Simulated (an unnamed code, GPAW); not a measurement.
# MgAg2S2 (model structure): what the settings do to the optical spectrum, part 2 of 2

Aim: to see which settings the spectrum of MgAg2S2 (model structure) depends on. The cell was made here by substitution or stacking, whether or not such a phase is known. It was built so: All Ca replaced by Mg and Cu replaced by Ag in the P-3m1 structure of CaCu2S2. The cell is first relaxed with the unnamed code.

GPAW 26.7.0; DFT, LDA, plane-wave PAW (GPAW data sets), scalar-relativistic, RPA, optical limit.

So far. Step 3 (Ground state): The gap, 0.14 eV, is so small that the occupations stay smeared, and the carriers that the smearing makes get a Drude term.

**7. Carrier damping, 0.4 eV**

The carriers' scattering rate is a typed number in the Drude term.

This step: DFT, LDA, plane-wave PAW (GPAW data sets), scalar-relativistic, RPA, optical limit (GPAW 26.7.0).

df.py reads:

```python
from gpaw.response.df import DielectricFunction

df = DielectricFunction('full.gpw', frequencies={'type': 'nonlinear', 'domega0': 0.03, 'omega2': 8},
                        ecut=80,
                        eta=0.05,
                        nbands=58,
                        rate=0.4,
                        txt='df.txt')
for direction in ['x']:
    df.get_dielectric_function(xc='RPA', direction=direction, filename=f'df_{direction}.csv')
```

Launch:

```
$ OMP_NUM_THREADS=1 python df.py
```

Numbers of over 12 decimals in the logs are rounded to 6 here.

The program printed:

```text
Using integrator: PointIntegrator
NonLinearFrequencyDescriptor(from 0.000 to 99.342 eV, 540 points)
Nonperiodic BCs:  [False False False]
Using integrator: PointIntegrator
NonLinearFrequencyDescriptor(from 0.000 to 99.342 eV, 540 points)
Nonperiodic BCs:  [False False False]
Using integrator: PointIntegrator

Calculating chi0 body with:
    Ground state adapter containing:
    Number of spins: 1
    Number of kpoints: 864
    Number of irreducible kpoints: 242
    Number of completely occupied states: 25
    Number of partially occupied states: 29

[...]
Integral kind: spectral function wings

Calculating drude chi0 with:
    Number of frequency points:540
    Plasma frequency decay rate: 0.4 eV

    Ground state adapter containing:
    Number of spins: 1
    Number of kpoints: 864
    Number of irreducible kpoints: 242
    Number of completely occupied states: 25
    Number of partially occupied states: 29

Symmetries of q_c:
    Direct symmetries (Uq -> q): 4
    Indirect symmetries (TUq -> q): 0
In total 4 allowed symmetries.

242 groups of equivalent kpoints. 71.990741% reduction.

Integral kind: intraband
Plasma frequency:
[[0.18-0.j 0.  +0.j 0.  +0.j]
 [0.  +0.j 0.18+0.j 0.  -0.j]
 [0.  +0.j 0.  -0.j 0.11+0.j]]
```

The runs together. Im ε against photon energy; read off at these points:

```
photon energy (eV)  base run  carrier damping, 0.4 eV
              0.50      1.44                        -
              1.00      2.04                        -
              1.50      1.51                     1.51
              2.00      2.70                     2.70
              2.50      3.54                     3.54
              3.00      3.54                     3.54
              3.50      4.21                     4.21
              3.94      6.44                     6.44
              4.00      5.62                     5.62
              4.50      7.50                     7.50
              4.84      10.6                     10.6
              5.00      8.05                     8.05
              5.17      9.76                     9.76
              5.50      7.39                     7.39
              6.00      7.69                     7.69
              6.28      8.96                     8.96
              6.50      6.82                     6.82
              7.00      6.03                     6.03
              7.10      6.83                     6.83
              7.50      6.09                     6.09
              8.00      5.04                     5.04
              8.50      4.21                     4.21
              9.00      3.75                     3.75
              9.50      3.08                     3.08
             10.00      2.62                     2.62
             10.50      2.28                     2.28
             11.00      2.13                     2.13
             11.50      1.88                     1.88
             12.00      1.69                     1.69
             12.50      1.36                     1.36
             13.00      1.21                     1.21
             13.50      1.00                     1.00
             14.00     0.975                    0.975
             14.50     0.923                    0.923
             15.00     0.814                    0.814
             15.50     0.774                    0.774
             16.00     0.706                    0.706
             16.50     0.731                    0.731
             17.00     0.671                    0.671
             17.50     0.591                    0.591
             18.00     0.570                    0.570
             18.50     0.627                    0.627
             19.00     0.572                    0.572
             19.50     0.553                    0.553
             20.00     0.512                    0.512
             20.50     0.457                    0.457
             21.00     0.437                    0.437
             21.50     0.428                    0.428
```

**8. Another setting tried**

In this try the input is made faulty on purpose, to show what that does.

Changes to df.py since step 7:

```diff
@@ -5,4 +5,4 @@
                         eta=0.05,
-                        nbands=58,
-                        rate=0.4,
+                        nbands=29,
+                        rate=0.05,
                         txt='df.txt')
```

Launch:

```
$ OMP_NUM_THREADS=1 python df.py
```

The program printed:

```text
Using integrator: PointIntegrator
NonLinearFrequencyDescriptor(from 0.000 to 78.754 eV, 518 points)
Nonperiodic BCs:  [False False False]
Using integrator: PointIntegrator
NonLinearFrequencyDescriptor(from 0.000 to 78.754 eV, 518 points)
Nonperiodic BCs:  [False False False]
Using integrator: PointIntegrator

Calculating chi0 body with:
    Ground state adapter containing:
    Number of spins: 1
    Number of kpoints: 864
    Number of irreducible kpoints: 242
    Number of completely occupied states: 25
    Number of partially occupied states: 29

    Linear response parametrization:
    q_c: [0.0, 0.0, 0.0]
    Number of frequency points: 518
    Planewave cutoff: 80.0
    Number of bands: 29
    Number of planewaves: 135
    Broadening (eta): 0.05

Integrating chi0 body.

Symmetries of q_c:
    Direct symmetries (Uq -> q): 4
    Indirect symmetries (TUq -> q): 0
In total 4 allowed symmetries.

242 groups of equivalent kpoints. 71.990741% reduction.

Integral kind: spectral function

Calculating chi0 optical extensions with:
    Ground state adapter containing:
    Number of spins: 1
    Number of kpoints: 864
    Number of irreducible kpoints: 242
    Number of completely occupied states: 25
    Number of partially occupied states: 29

    Linear response parametrization:
    Number of frequency points: 518
    Planewave cutoff: 80.0
    Number of bands: 29
    Number of planewaves: 135
    Broadening (eta): 0.05
Integrating chi0 head and wings.

Symmetries of q_c:
    Direct symmetries (Uq -> q): 4
    Indirect symmetries (TUq -> q): 0
In total 4 allowed symmetries.

242 groups of equivalent kpoints. 71.990741% reduction.

Integral kind: spectral function wings

Calculating drude chi0 with:
    Number of frequency points:518
    Plasma frequency decay rate: 0.05 eV

    Ground state adapter containing:
    Number of spins: 1
    Number of kpoints: 864
    Number of irreducible kpoints: 242
    Number of completely occupied states: 25
    Number of partially occupied states: 29

Symmetries of q_c:
    Direct symmetries (Uq -> q): 4
    Indirect symmetries (TUq -> q): 0
In total 4 allowed symmetries.

242 groups of equivalent kpoints. 71.990741% reduction.

Integral kind: intraband
Plasma frequency:
[[0.18-0.j 0.  +0.j 0.  +0.j]
 [0.  +0.j 0.18+0.j 0.  -0.j]
 [0.  +0.j 0.  -0.j 0.11+0.j]]
```

The run finished. A setting was moved off its sound value on purpose, so it serves as a test and not as the result.

The fault put into the input: too few bands in the response.

The base run's input doesn't have this fault.

The Im ε has structure finer than the step of the table below, so its rows give means over 1 eV, whole bins alone (the curve runs from 0.305 to 21.8 eV). Peaks (eV: height): sound run 0.4: 3.97, 2.4: 4.69, 2.9: 5.20, 3.9: 6.48, 4.8: 10.6, 5.2: 9.78, 6.3: 8.97; this run 0.4: 3.90, 2.4: 4.72, 2.7: 4.75, 2.9: 5.06, 3.2: 3.87, 3.8: 3.25, 4.2: 3.46.

The runs together. Table of Im ε by photon energy; means over each step:

```
photon energy (eV)  sound run  this run
                 1       1.65      1.58
                 2       2.52      2.46
                 3       4.24      3.66
                 4       5.63      2.54
                 5       8.96      1.53
                 6       7.60     0.811
                 7       6.53      1.58
                 8       5.22     0.789
                 9       3.76    0.0892
                10       2.57    0.0106
                11       2.07   0.00580
                12       1.65   0.00392
                13       1.20   0.00276
                14      0.997   0.00340
                15      0.818   0.00596
                16      0.717   0.00174
                17      0.658    9.9e-4
                18      0.590    8.0e-4
                19      0.582    6.6e-4
                20      0.518    5.6e-4
                21      0.440    4.7e-4
```

**9. Broadening, 0.5 eV**

The broadening is typed; it stands in for lifetimes and for the finite mesh, and it sets peak heights.

Changes to df.py since step 8:

```diff
@@ -4,4 +4,4 @@
                         ecut=80,
-                        eta=0.05,
-                        nbands=29,
+                        eta=0.5,
+                        nbands=58,
                         rate=0.05,
```

Launch:

```
$ OMP_NUM_THREADS=1 python df.py
```

The program printed:

```text
Using integrator: PointIntegrator
NonLinearFrequencyDescriptor(from 0.000 to 99.342 eV, 540 points)
Nonperiodic BCs:  [False False False]
Using integrator: PointIntegrator
NonLinearFrequencyDescriptor(from 0.000 to 99.342 eV, 540 points)
Nonperiodic BCs:  [False False False]
Using integrator: PointIntegrator

Calculating chi0 body with:
    Ground state adapter containing:
    Number of spins: 1
    Number of kpoints: 864
    Number of irreducible kpoints: 242
    Number of completely occupied states: 25
    Number of partially occupied states: 29

[...]
Integral kind: spectral function wings

Calculating drude chi0 with:
    Number of frequency points:540
    Plasma frequency decay rate: 0.05 eV

    Ground state adapter containing:
    Number of spins: 1
    Number of kpoints: 864
    Number of irreducible kpoints: 242
    Number of completely occupied states: 25
    Number of partially occupied states: 29

Symmetries of q_c:
    Direct symmetries (Uq -> q): 4
    Indirect symmetries (TUq -> q): 0
In total 4 allowed symmetries.

242 groups of equivalent kpoints. 71.990741% reduction.

Integral kind: intraband
Plasma frequency:
[[0.18-0.j 0.  +0.j 0.  +0.j]
 [0.  +0.j 0.18+0.j 0.  -0.j]
 [0.  +0.j 0.  -0.j 0.11+0.j]]
```

The Im ε has structure finer than the step of the table below, so its rows give means over 1 eV, whole bins alone (the curve runs from 0.305 to 21.8 eV). Peaks (eV: height): base run 0.4: 3.97, 2.4: 4.69, 2.9: 5.20, 3.9: 6.48, 4.8: 10.6, 5.2: 9.78, 6.3: 8.97; broadening, 0.5 eV 5.0: 7.28.

The runs together. The Im ε by photon energy; means over each step:

```
photon energy (eV)  base run  broadening, 0.5 eV
                 1      1.65                1.45
                 2      2.52                2.55
                 3      4.24                3.92
                 4      5.63                5.45
                 5      8.96                7.12
                 6      7.60                6.77
                 7      6.53                6.00
                 8      5.22                4.85
                 9      3.76                3.66
                10      2.57                2.71
                11      2.07                2.13
                12      1.65                1.70
                13      1.20                1.31
                14     0.997                1.07
                15     0.818               0.892
                16     0.717               0.777
                17     0.658               0.695
                18     0.590               0.630
                19     0.582               0.592
                20     0.518               0.529
                21     0.440               0.465
```

**10. Outcome**

The carriers' damping of 0.05 eV is typed, not computed; it shapes the response at the lowest energies. The run has no spin polarisation; magnetic order or correlation, untested here, could change the spectrum. The curves end at 22 eV, about where the summed bands run out. The gap is so small that the smearing puts carriers across it; at a true gap they would be absent, and excitons are missing too. In this version of GPAW the matrix elements of the optical limit are incomplete, which can lower ε − 1 by up to a tenth where first-row anions or d states rule, and shift it by more in d metals. GPAW's carrier term has the form −ωp²/(ω + i·rate)², which damps like twice the rate and fails at low energy, so the curves leave the lowest energies out. In the base run the sum runs over mesh points 0.16 Å⁻¹ apart with no interpolation, so peaks are partly noise of the mesh, and the Drude plasma energy, a sum over the Fermi surface, isn't converged.

[Machine, clock and banner lines and Python warnings are left out of the logs.]

[Logs are printed without paths, hosts, clocks, repeated set-up lines and the standing remarks that a program may print on its own settings, such as how far it seeks lower states.]

[Hosts, paths, dates, database ids (printed as entryN), source tags and the programs' standing remarks are cut or masked in the printed files.]
